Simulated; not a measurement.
# Charge state 0 of V_F in Cs2HfF6 (P-3m1)

Wanted: the geometry of V_F at charge 0 in Cs2HfF6 (P-3m1), and the states that it brings. We take a cell of 54 host atoms with 1 F taken out.

Main program and level: unnamed code; plane-wave PAW DFT, LDA; relaxation and single points of a defect supercell.

### Step 1. Set-up

The cell holds 53 atoms: 12 Cs, 6 Hf and 35 F. Cell: a = 10.717 Å, b = 10.717 Å, c = 9.580 Å, α = 90.0°, β = 90.0°, γ = 120.0°. It derives from Cs2HfF6 (space group P-3m1). Nearest the centre at fractional (0.667, 0.488, 0.386): Hf35 at 1.99 Å, F50 at 2.75 Å, F52 at 2.75 Å, F17 at 2.87 Å, F13 at 2.87 Å, Cs6 at 2.97 Å, F23 at 3.09 Å, F25 at 3.09 Å.

Structure file:

```xyz
53
Lattice="9.2808 5.3583 0.0000 -9.2808 5.3583 0.0000 0.0000 0.0000 9.5797" Properties=species:S:1:pos:R:3 pbc="T T T"
Cs   -6.1872    3.5722    3.3600
Cs    0.0000    3.5722    3.3600
Cs    6.1872    3.5722    3.3600
Cs   -3.0936    1.7861    1.4299
Cs    3.0936    1.7861    1.4299
Cs    0.0000    7.1444    1.4299
Hf    0.0000    0.0000    0.0000
Hf   -3.0936    5.3583    0.0000
Hf    3.0936    5.3583    0.0000
F    -1.4375    0.8299    3.6967
F    -4.5311    6.1882    3.6967
F    -3.0936    3.6984    3.6967
F     3.0936    3.6984    3.6967
F     0.0000    9.0567    3.6967
F     1.4375    0.8299    3.6967
F    -1.6561    6.1882    3.6967
F     4.5311    6.1882    3.6967
F    -7.8434    4.5284    1.0932
F    -1.6561    4.5284    1.0932
F     4.5311    4.5284    1.0932
F     0.0000    1.6599    1.0932
F    -3.0936    7.0181    1.0932
F     3.0936    7.0181    1.0932
F    -4.5311    4.5284    1.0932
F     1.6561    4.5284    1.0932
F     7.8434    4.5284    1.0932
Cs   -6.1872    3.5722    8.1498
Cs    0.0000    3.5722    8.1498
Cs    6.1872    3.5722    8.1498
Cs   -3.0936    1.7861    6.2197
Cs    3.0936    1.7861    6.2197
Cs    0.0000    7.1444    6.2197
Hf    0.0000    0.0000    4.7899
Hf   -3.0936    5.3583    4.7899
Hf    3.0936    5.3583    4.7899
F    -1.4375    0.8299    8.4865
F    -4.5311    6.1882    8.4865
F     1.6561    6.1882    8.4865
F    -3.0936    3.6984    8.4865
F     3.0936    3.6984    8.4865
F     0.0000    9.0567    8.4865
F     1.4375    0.8299    8.4865
F    -1.6561    6.1882    8.4865
F     4.5311    6.1882    8.4865
F    -7.8434    4.5284    5.8830
F    -1.6561    4.5284    5.8830
F     4.5311    4.5284    5.8830
F     0.0000    1.6599    5.8830
F    -3.0936    7.0181    5.8830
F     3.0936    7.0181    5.8830
F    -4.5311    4.5284    5.8830
F     1.6561    4.5284    5.8830
F     7.8434    4.5284    5.8830
```

The host's dielectric constants go in as inputs: (2.52, 2.52, 2.43) for the electrons alone, (7.66, 7.66, 7.56) with the ions, computed on the host (DFPT, LDA).

The cell's shortest repeat is 9.6 Å.

The run is spin-polarised, with the moment locked to 1 μB.

### Step 2. Relaxing the atoms, LDA

Random displacements of about 0.05 Å break the site symmetry at the start, so that the relaxation can reach a distorted minimum if there is one. Forces are taken at the zone centre alone. The electron count is odd, so at least one spin is unpaired; this run locks the moment at 1 μB.

Contents of q0_M1.relax/input.yaml:

```yaml
crystal:
  lattice:
    - [9.2808302, 5.35828981, 0.0]
    - [-9.2808302, 5.35828981, 0.0]
    - [0.0, 0.0, 4.78986295]
  atoms:
    - { symbol: Cs, position: [0.0, 0.66666667, 0.70147652] }
    - { symbol: Cs, position: [0.33333333, 0.33333333, 0.70147652] }
    - { symbol: Cs, position: [0.66666667, 0.0, 0.70147652] }
    - { symbol: Cs, position: [0.0, 0.33333333, 0.29852348] }
    - { symbol: Cs, position: [0.33333333, 0.0, 0.29852348] }
    - { symbol: Cs, position: [0.66666667, 0.66666667, 0.29852348] }
    - { symbol: Hf, position: [0.0, 0.0, 0.0] }
    - { symbol: Hf, position: [0.33333333, 0.66666667, 0.0] }
    - { symbol: Hf, position: [0.66666667, 0.33333333, 0.0] }
    - { symbol: F, position: [0.0, 0.15488662, 0.77177225] }
    - { symbol: F, position: [0.33333333, 0.82155329, 0.77177225] }
    - { symbol: F, position: [0.66666667, 0.48821995, 0.77177225] }
    - { symbol: F, position: [0.17844671, 0.51178005, 0.77177225] }
    - { symbol: F, position: [0.51178005, 0.17844671, 0.77177225] }
    - { symbol: F, position: [0.84511338, 0.84511338, 0.77177225] }
    - { symbol: F, position: [0.15488662, 0.0, 0.77177225] }
    - { symbol: F, position: [0.48821995, 0.66666667, 0.77177225] }
    - { symbol: F, position: [0.82155329, 0.33333333, 0.77177225] }
    - { symbol: F, position: [0.0, 0.84511338, 0.22822775] }
    - { symbol: F, position: [0.33333333, 0.51178005, 0.22822775] }
    - { symbol: F, position: [0.66666667, 0.17844671, 0.22822775] }
    - { symbol: F, position: [0.15488662, 0.15488662, 0.22822775] }
    - { symbol: F, position: [0.48821995, 0.82155329, 0.22822775] }
    - { symbol: F, position: [0.82155329, 0.48821995, 0.22822775] }
    - { symbol: F, position: [0.17844671, 0.66666667, 0.22822775] }
    - { symbol: F, position: [0.51178005, 0.33333333, 0.22822775] }
    - { symbol: F, position: [0.84511338, 0.0, 0.22822775] }
  supercell: [1, 1, 2]
  defects: [{ vacancy: 11 }]
basis:
  ecutwfc: 420
  xc_grid: 2
hamiltonian:
  xc: lda
kpoints:
  mp_grid: { grid: [1, 1, 1] }
magnetization:
  spin_polarized: true
  initial_magnetization: 1
  spin_locking: { lock_magnetization: hard }
scf:
  occupations: { method: fixed }
  max_iter: 60
output:
  forces: true
  charged_corrections: { epsilon: [2.52, 2.52, 2.43], static_epsilon: [7.66, 7.66, 7.56] }
relax:
  f_tol: 0.03
  max_steps: 80
  random_displacement: { amplitude: 0.05, seed: 5738 }
checkpoint:
  write: "../q0_M1.relax.run"
  compress: false
  write_wavefunctions: true
  write_every: 100000
```

Run with:

```console
$ dft run input.yaml --threads 4 --pin off --max-ram 6594MiB --backend cpu --events-out ev --progress --plain --runs-dir out
```

Numbers of over 12 decimals in the logs are rounded to 6 here.

The log of the run:

```text
[... repeated set-up lines and file paths are left out, and long positions are rounded to six places ...]
Engine: dft, aarch64-unknown-linux-gnu
Pseudopotentials: kind: paw
Pseudopotential: Cs, paw, valence charge 9, recommended cutoff 420 eV (normal), Cs.paw
Pseudopotential: Hf, paw, valence charge 26, recommended cutoff 420 eV (normal), Hf.paw
Pseudopotential: F, paw, valence charge 7, recommended cutoff 420 eV (normal), F.paw
Functional definition: SPW92
  exchange = slater_x
  correlation = pw_c
Crystal: 53 atoms, lattice volume = 952.788 Å³
Basis set: ecut = 420 eV, 18495 PW (Γ), exchange–correlation on 144×144×144 points (8 copies of the dense FFT grid, shifted against one another)
Bands: 308, of which v1, the nominal top of the filled ones, is band 255 counted from 1 (254 counted from 0)
Symmetry: 1 space group operations
k-points: 1
Non-local potential: Cs, projectors of the file, l = 0: 3, l = 1: 2, l = 2: 2, l = 3: 2
Non-local potential: Hf, projectors of the file, l = 0: 3, l = 1: 2, l = 2: 2, l = 3: 3
Non-local potential: F, projectors of the file, l = 0: 2, l = 1: 2, l = 2: 1
PAW form: soft (Blöchl's): semilocal exchange-correlation on the pseudo side does not see the compensation charge
PAW frozen core: Cs, regenerated for the run's functional, and the local potential with it (the file was generated under x = pbe(κ = 0.804, μ = 0.219515), c = pbe(β = 0.066725))
PAW frozen core: Hf, regenerated for the run's functional, and the local potential with it (the file was generated under x = pbe(κ = 0.804, μ = 0.219515), c = pbe(β = 0.066725))
PAW frozen core: F, regenerated for the run's functional, and the local potential with it (the file was generated under x = pbe(κ = 0.804, μ = 0.219515), c = pbe(β = 0.066725))
PAW one-centre angular grid: Cs, 194 points (default); XC on 64 Gauss nodes
PAW one-centre angular grid: Hf, 590 points (default); XC on 64 Gauss nodes
PAW one-centre angular grid: F, 110 points (default); XC on 64 Gauss nodes
Initial density: superposition of atomic densities (chi_scale 0.1, normalization cell, long waves kept (reshape's long-wave potential 0.22 eV rms))
Starting moments: Σ|m| = 1 μB on 53 of 53 sites
Initial wavefunctions: pseudopotential atomic-orbital guess
Functional: x = slater, c = lda
SCF iter   1: F=—  HF=-186905.793576 eV  |F-HF|=—  |Δ(HF+E_count)|=         —  Δρ=1.17e-1 (↑1.17e-1 ↓1.16e-1)  dr2=5.91e2  dr2_m=2.59e-1  M=1.000 μB ∫|m|=1.106 μB  β_m=0.30  ethr=3.10e-3  ⟨swp⟩=5.0  Hψ=1966  notcnv=0  defer=102
preconditioner: auto → Resta (q_TF=auto, 2.458 Å⁻¹)  ε∞=3.8  [insulator: Δε(μ)=0.016 eV  Ē_g=15.371 eV  n_scr=252 (ndim 8)  ℏωp=25.8 eV  f_vac=0.008  ε∞_Penn≈3.8]
spin=Collinear: Resta preconditioning applied to the charge; magnetization (m = ρ↑ − ρ↓) channel mixes plain (no charge-response kernel on spin).
SCF iter   2: F=—  HF=-186795.688684 eV  |F-HF|=—  |Δ(HF+E_count)|=    1.10e2  Δρ=2.35e-2 (↑2.35e-2 ↓2.32e-2)  dr2=2.80e1  dr2_m=9.35e-2  M=1.000 μB ∫|m|=1.057 μB  β_m=0.32  ethr=3.10e-3  ⟨swp⟩=4.0  Hψ=1468  notcnv=0  defer=100
SCF iter   3: F=—  HF=-186788.134102 eV  |F-HF|=—  |Δ(HF+E_count)|=    7.55e0  Δρ=1.48e-2 (↑1.47e-2 ↓1.48e-2)  dr2=1.13e1  dr2_m=4.09e-2  M=1.000 μB ∫|m|=1.040 μB  β_m=0.52  ethr=3.10e-3  ⟨swp⟩=2.0  Hψ=1058  notcnv=0  defer=96
SCF iter   4: F=—  HF=-186783.906083 eV  |F-HF|=—  |Δ(HF+E_count)|=    4.23e0  Δρ=4.56e-3 (↑4.46e-3 ↓4.56e-3)  dr2=1.29e0  dr2_m=2.37e-3  M=1.000 μB ∫|m|=1.027 μB  β_m=0.55  ethr=2.23e-3  ⟨swp⟩=3.5  Hψ=1222  notcnv=0  defer=99
SCF iter   5: F=—  HF=-186783.674338 eV  |F-HF|=—  |Δ(HF+E_count)|=   2.32e-1  Δρ=2.69e-3 (↑2.65e-3 ↓2.69e-3)  dr2=3.75e-1  dr2_m=3.23e-4  M=1.000 μB ∫|m|=1.023 μB  β_m=0.72  ethr=2.54e-4  ⟨swp⟩=3.0  Hψ=1124  notcnv=0  defer=102
SCF iter   6: F=—  HF=-186783.608327 eV  |F-HF|=—  |Δ(HF+E_count)|=   6.60e-2  Δρ=8.52e-4 (↑8.23e-4 ↓8.52e-4)  dr2=2.62e-2  dr2_m=5.69e-5  M=1.000 μB ∫|m|=1.025 μB  β_m=0.62  ethr=7.36e-5  ⟨swp⟩=3.0  Hψ=1475  notcnv=0  defer=102
SCF iter   7: F=—  HF=-186783.593061 eV  |F-HF|=—  |Δ(HF+E_count)|=   1.53e-2  Δρ=3.23e-4 (↑3.23e-4 ↓3.10e-4)  dr2=4.73e-3  dr2_m=5.68e-5  M=1.000 μB ∫|m|=1.025 μB  β_m=0.81  ethr=5.14e-6  ⟨swp⟩=4.0  Hψ=1041  notcnv=0  defer=103
SCF iter   8: F=—  HF=-186783.597660 eV  |F-HF|=—  |Δ(HF+E_count)|=   4.60e-3  Δρ=1.76e-4 (↑1.76e-4 ↓1.73e-4)  dr2=1.16e-3  dr2_m=5.94e-6  M=1.000 μB ∫|m|=1.024 μB  β_m=0.79  ethr=9.29e-7  ⟨swp⟩=3.0  Hψ=1136  notcnv=0  defer=103
SCF iter   9: F=—  HF=-186783.597528 eV  |F-HF|=—  |Δ(HF+E_count)|=   1.32e-4  Δρ=8.55e-5 (↑8.55e-5 ↓8.33e-5)  dr2=1.99e-4  dr2_m=8.02e-7  M=1.000 μB ∫|m|=1.024 μB  β_m=0.73  ethr=2.28e-7  ⟨swp⟩=2.5  Hψ=1026  notcnv=0  defer=103
SCF iter  10: F=—  HF=-186783.597489 eV  |F-HF|=—  |Δ(HF+E_count)|=   3.91e-5  Δρ=3.43e-5 (↑3.43e-5 ↓3.40e-5)  dr2=3.52e-5  dr2_m=1.15e-7  M=1.000 μB ∫|m|=1.024 μB  β_m=0.73  ethr=3.91e-8  ⟨swp⟩=2.0  Hψ=1030  notcnv=0  defer=103
SCF iter  11: F=-186783.597483 eV  HF=-186783.597485 eV  |F-HF|=1.52e-6  |Δ(HF+E_count)|=   4.00e-6  Δρ=9.71e-6 (↑9.46e-6 ↓9.71e-6)  dr2=3.64e-6  dr2_m=1.62e-8  M=1.000 μB ∫|m|=1.024 μB  ethr=4.42e-9  ⟨swp⟩=4.0  Hψ=1826  notcnv=0
SCF 1 converged in 11 iterations: F = -186783.597483 eV  dr2 = 3.64e-6
  greatest PAW one-centre occupation: 0.999 electrons in one spin orbital (limit 2), on the Hf atom at site 8 (counted from 0), in its partial waves of l = 3
relax step   1: F+E_penalty+E_count = -186783.59748346 eV  Δ(F+E_penalty+E_count) = +0.000e0 eV  max|allowed force component| = 2.397e0 eV/Å  Δτ_max = 0.0000 Å  (11 SCF iters, dr2 threshold 2.25e-5 eV, accepted)
[... the SCF cycles and remarks between the steps are left out from here to the last step ...]
relax step   2: F+E_penalty+E_count = -186783.94241436 eV  Δ(F+E_penalty+E_count) = -3.449e-1 eV  max|allowed force component| = 7.775e-1 eV/Å  Δτ_max = 0.1943 Å  (7 SCF iters, dr2 threshold 1.00e-4 eV, accepted)
relax step   3: F+E_penalty+E_count = -186784.18102918 eV  Δ(F+E_penalty+E_count) = -2.386e-1 eV  max|allowed force component| = 9.371e-2 eV/Å  Δτ_max = 0.1302 Å  (6 SCF iters, dr2 threshold 3.78e-5 eV, accepted)
relax step   4: F+E_penalty+E_count = -186784.19915593 eV  Δ(F+E_penalty+E_count) = -1.813e-2 eV  max|allowed force component| = 1.147e-1 eV/Å  Δτ_max = 0.1175 Å  (10 SCF iters, accepted)
relax step   5: F+E_penalty+E_count = -186784.20423905 eV  Δ(F+E_penalty+E_count) = -5.083e-3 eV  max|allowed force component| = 1.721e-1 eV/Å  Δτ_max = 0.0761 Å  (9 SCF iters, accepted)
relax step   6: F+E_penalty+E_count = -186784.20677029 eV  Δ(F+E_penalty+E_count) = -2.531e-3 eV  max|allowed force component| = 7.159e-2 eV/Å  Δτ_max = 0.0222 Å  (5 SCF iters, dr2 threshold 2.96e-5 eV, accepted)
SCF iter   1: F=—  HF=-186784.207570 eV  |F-HF|=—  |Δ(HF+E_count)|=         —  Δρ=4.07e-4 (↑4.07e-4 ↓3.94e-4)  dr2=4.39e-3  dr2_m=1.64e-5  M=1.000 μB ∫|m|=1.034 μB  β_m=0.30  ethr=6.93e-6  ⟨swp⟩=5.0  Hψ=1416  notcnv=0  defer=103
SCF iter   2: F=—  HF=-186784.206522 eV  |F-HF|=—  |Δ(HF+E_count)|=   1.05e-3  Δρ=2.55e-4 (↑2.55e-4 ↓2.46e-4)  dr2=1.71e-3  dr2_m=7.70e-6  M=1.000 μB ∫|m|=1.034 μB  β_m=0.53  ethr=8.63e-7  ⟨swp⟩=2.0  Hψ=1181  notcnv=0  defer=103
SCF iter   3: F=—  HF=-186784.205864 eV  |F-HF|=—  |Δ(HF+E_count)|=   6.58e-4  Δρ=4.16e-5 (↑4.16e-5 ↓4.08e-5)  dr2=3.70e-5  dr2_m=2.29e-7  M=1.000 μB ∫|m|=1.034 μB  β_m=0.70  ethr=3.36e-7  ⟨swp⟩=2.5  Hψ=1032  notcnv=0  defer=103
SCF iter   4: F=—  HF=-186784.207441 eV  |F-HF|=—  |Δ(HF+E_count)|=   1.58e-3  Δρ=2.29e-5 (↑2.29e-5 ↓2.28e-5)  dr2=1.22e-5  dr2_m=9.55e-9  M=1.000 μB ∫|m|=1.034 μB  β_m=0.61  ethr=7.26e-9  ⟨swp⟩=2.0  Hψ=1015  notcnv=0  defer=98
SCF iter   5: F=—  HF=-186784.207438 eV  |F-HF|=—  |Δ(HF+E_count)|=   3.15e-6  Δρ=3.93e-6 (↑3.93e-6 ↓3.93e-6)  dr2=6.46e-7  dr2_m=9.09e-10  M=1.000 μB ∫|m|=1.034 μB  β_m=0.80  ethr=2.40e-9  ⟨swp⟩=2.0  Hψ=979  notcnv=0  defer=98
SCF iter   6: F=-186784.207437 eV  HF=-186784.207438 eV  |F-HF|=4.82e-8  |Δ(HF+E_count)|=   7.71e-8  Δρ=1.36e-6 (↑1.33e-6 ↓1.36e-6)  dr2=9.92e-8  dr2_m=1.45e-10  M=1.000 μB ∫|m|=1.034 μB  ethr=1.96e-11  ⟨swp⟩=4.0  Hψ=1868  notcnv=0
SCF 7 converged in 6 iterations: F = -186784.207437 eV  dr2 = 9.92e-8
relax step   7: F+E_penalty+E_count = -186784.20743749 eV  Δ(F+E_penalty+E_count) = -6.672e-4 eV  max|allowed force component| = 1.546e-2 eV/Å  Δτ_max = 0.0080 Å  (6 SCF iters, accepted)
NSCF: frozen V_eff on 1 k-points
the band table was solved once a step of the walk had ended and its energy, with any forces and stress, was formed, with the checks that follow a solve (2531 applications of the Hamiltonian). They found nothing against the state; [...]
SCF converged after 6 iterations
Stability checked in part: among states of this total moment the steps that led to this state did not find it unstable. No probe was made; neither looks for a lower state of another moment (fixed_total_moment; see scf.lower_state_search)
Magnetization: 1.0000 μB (255.0000 up, 254.0000 down)
Absolute magnetization: 1.0363 μB (∫|ρ↑−ρ↓|, with the PAW one-centre terms)
Spin contamination: 0.0007 ħ² per cell (⟨S²⟩ above its minimum at these occupations)
Per-site moments (μB) at R_I (Å): [(0.0092636, 1.210542), (0.00932677, 1.210713), (0.00100366, 1.218880), [... 50 left out ...]
Free energy (F): -186784.207437 eV
Harris-Foulkes:  -186784.207438 eV  (|F-HF|=4.82e-8)
Internal energy: -186784.207437 eV  (E = F + TS)
E sigma→0 (E₀):  -186784.207437 eV
Fermi energy:    9.024339 (↑ 9.024339, ↓ 3.075726) eV
--- Per-component energies (eV) ---
  E_band       = -3012.130833
  E_kinetic    = 11430.161996
  E_local      = -78759.536252  (includes V_loc(G=0)·N_el)
  E_nonlocal   = -4342.483866
  E_hartree    = 34725.403241
  E_xc         = -6596.365065
  E_vxc        = -6662.438131  (∫ρ·V_xc dr)
  E_paw        = -105511.592464  (= ΣΔE_a)
  E_vpaw       = 5871.286872  (= ΣTr[D̂ρ^β])
  E_aug_tail   = 0.070674  (compensation charges beyond the density's cutoff)
  E_ewald      = -37751.819642
  E_core_change = 21.953941  (= ΣΔE_core)
  E_smearing   = -0.000000  (= −TS)
  E_closure    = 0.000000  (closes the sum)
  Σ components = -186784.207437   (vs F -186784.207437, Δ=0.00e0)
--- Forces (eV/Å), atoms counted from 1 ---
  atom   1  Cs     0.00327625    -0.00554535    -0.00217653
  atom   2  Cs     0.00462297    -0.00078210    -0.00127843
  [... 3 atoms left out ...]
  atom   6  Cs     0.00288284    -0.00222237    -0.00156378
  [... 6 atoms left out ...]
  atom  13  F     -0.00241072    -0.00497699    -0.00483889
  [... 3 atoms left out ...]
  atom  17  F      0.00339310     0.00562530    -0.00519372
  [... 5 atoms left out ...]
  atom  23  F      0.00019103    -0.00092561     0.00072733
  [... 1 atom left out ...]
  atom  25  F      0.00187787     0.00208979    -0.00033633
  [... 9 atoms left out ...]
  atom  35  Hf     0.01146399    -0.00970909     0.01545525
  [... 14 atoms left out ...]
  atom  50  F     -0.00637545    -0.00124882    -0.00061761
  [... 1 atom left out ...]
  atom  52  F      0.00030210     0.00682780    -0.00271976
  [... 1 atom left out ...]
  max |Σ_I F_I| component: 3.52e-5 eV/Å
--- Band table (eV) ---
  k-point 0 ↑: bands = ["-55.2757", "-55.2424", "-55.2422", "-55.2394", [... 300 left out ...] "13.8788", "13.9439", "13.9469", "13.9662"]
  k-point 0 ↓: bands = ["-55.2751", "-55.2422", "-55.2421", "-55.2390", [... 300 left out ...] "13.9085", "13.9580", "13.9627", "13.9830"]
--- Relaxed structure (7 steps of the walk, 7 accepted, 0 SCFs on fresh bases) ---
  F+E_penalty+E_count = -186784.20743749 eV   max|allowed force component| = 1.546e-2 eV/Å
  atoms:
    - { symbol: Cs, position: [0.002060, 0.666707, 0.349900] }
    - { symbol: Cs, position: [0.331616, 0.331367, 0.349895] }
    [... 3 atoms left out ...]
    - { symbol: Cs, position: [0.666773, 0.668158, 0.148297] }
    [... 6 atoms left out ...]
    - { symbol: F, position: [0.505936, 0.176007, 0.397942] }
    [... 3 atoms left out ...]
    - { symbol: F, position: [0.827566, 0.336542, 0.398197] }
    [... 5 atoms left out ...]
    - { symbol: F, position: [0.824489, 0.490932, 0.109520] }
    [... 1 atom left out ...]
    - { symbol: F, position: [0.508854, 0.332978, 0.109428] }
    [... 9 atoms left out ...]
    - { symbol: Hf, position: [0.666787, 0.329227, 0.509727] }
    [... 14 atoms left out ...]
    - { symbol: F, position: [0.815883, 0.502860, 0.605277] }
    [... 1 atom left out ...]
    - { symbol: F, position: [0.517744, 0.353515, 0.605767] }
    [... 1 atom left out ...]
```

It took 84 s on 4 threads of Arm Neoverse V2, shared host; peak memory 1.9 GiB.

Relaxation path:

```
step  energy less that of the first step (eV)  largest force component (eV/Å)
   1                                   0.0000                          2.3969
   2                                  -0.3449                          0.7775
   3                                  -0.5835                          0.0937
   4                                  -0.6017                          0.1147
   5                                  -0.6068                          0.1721
   6                                  -0.6093                          0.0716
   7                                  -0.6100                          0.0155
```

The atoms that moved most (Å, from the sites as typed, ahead of the random displacement, the mean shift of all atoms taken out):

```
atom      dx      dy      dz  length
 F47   0.153  -0.094  -0.111   0.211
 F50  -0.184   0.045  -0.084   0.207
 F52  -0.128   0.137  -0.079   0.203
 F17   0.030   0.046   0.119   0.131
 F13  -0.027  -0.048   0.116   0.129
Hf35   0.044  -0.025   0.094   0.107
Cs32  -0.055   0.032   0.050   0.081
 F44  -0.027  -0.013  -0.051   0.059
```

The largest force component ends at 0.0155 eV/Å, within the tolerance of 0.03 eV/Å. The energy fell by 0.61 eV, counted from the randomly displaced start.

Neighbours of the ideal centre at the end:

```csv
atom,distance (Å)
Hf35,2.077
F50,2.598
F52,2.601
F13,2.900
F17,2.904
Cs6,2.983
Cs2,3.131
Cs1,3.134
F23,3.134
F25,3.135
```

(Continued in part 2 of 2.)

[Logs are printed without paths, hosts, clocks, repeated set-up lines and the standing remarks that a program may print on its own settings, such as how far it seeks lower states.]

[Hosts, paths, dates, database ids (printed as entryN), source tags and the programs' standing remarks are cut or masked in the printed files.]

[A defect's name tells the site on which it was built; relaxed atoms can leave that site.]

[For some hosts the program warned that the k-mesh of the response run may be too coarse for force constants and the static dielectric constant; such warnings are not shown here.]
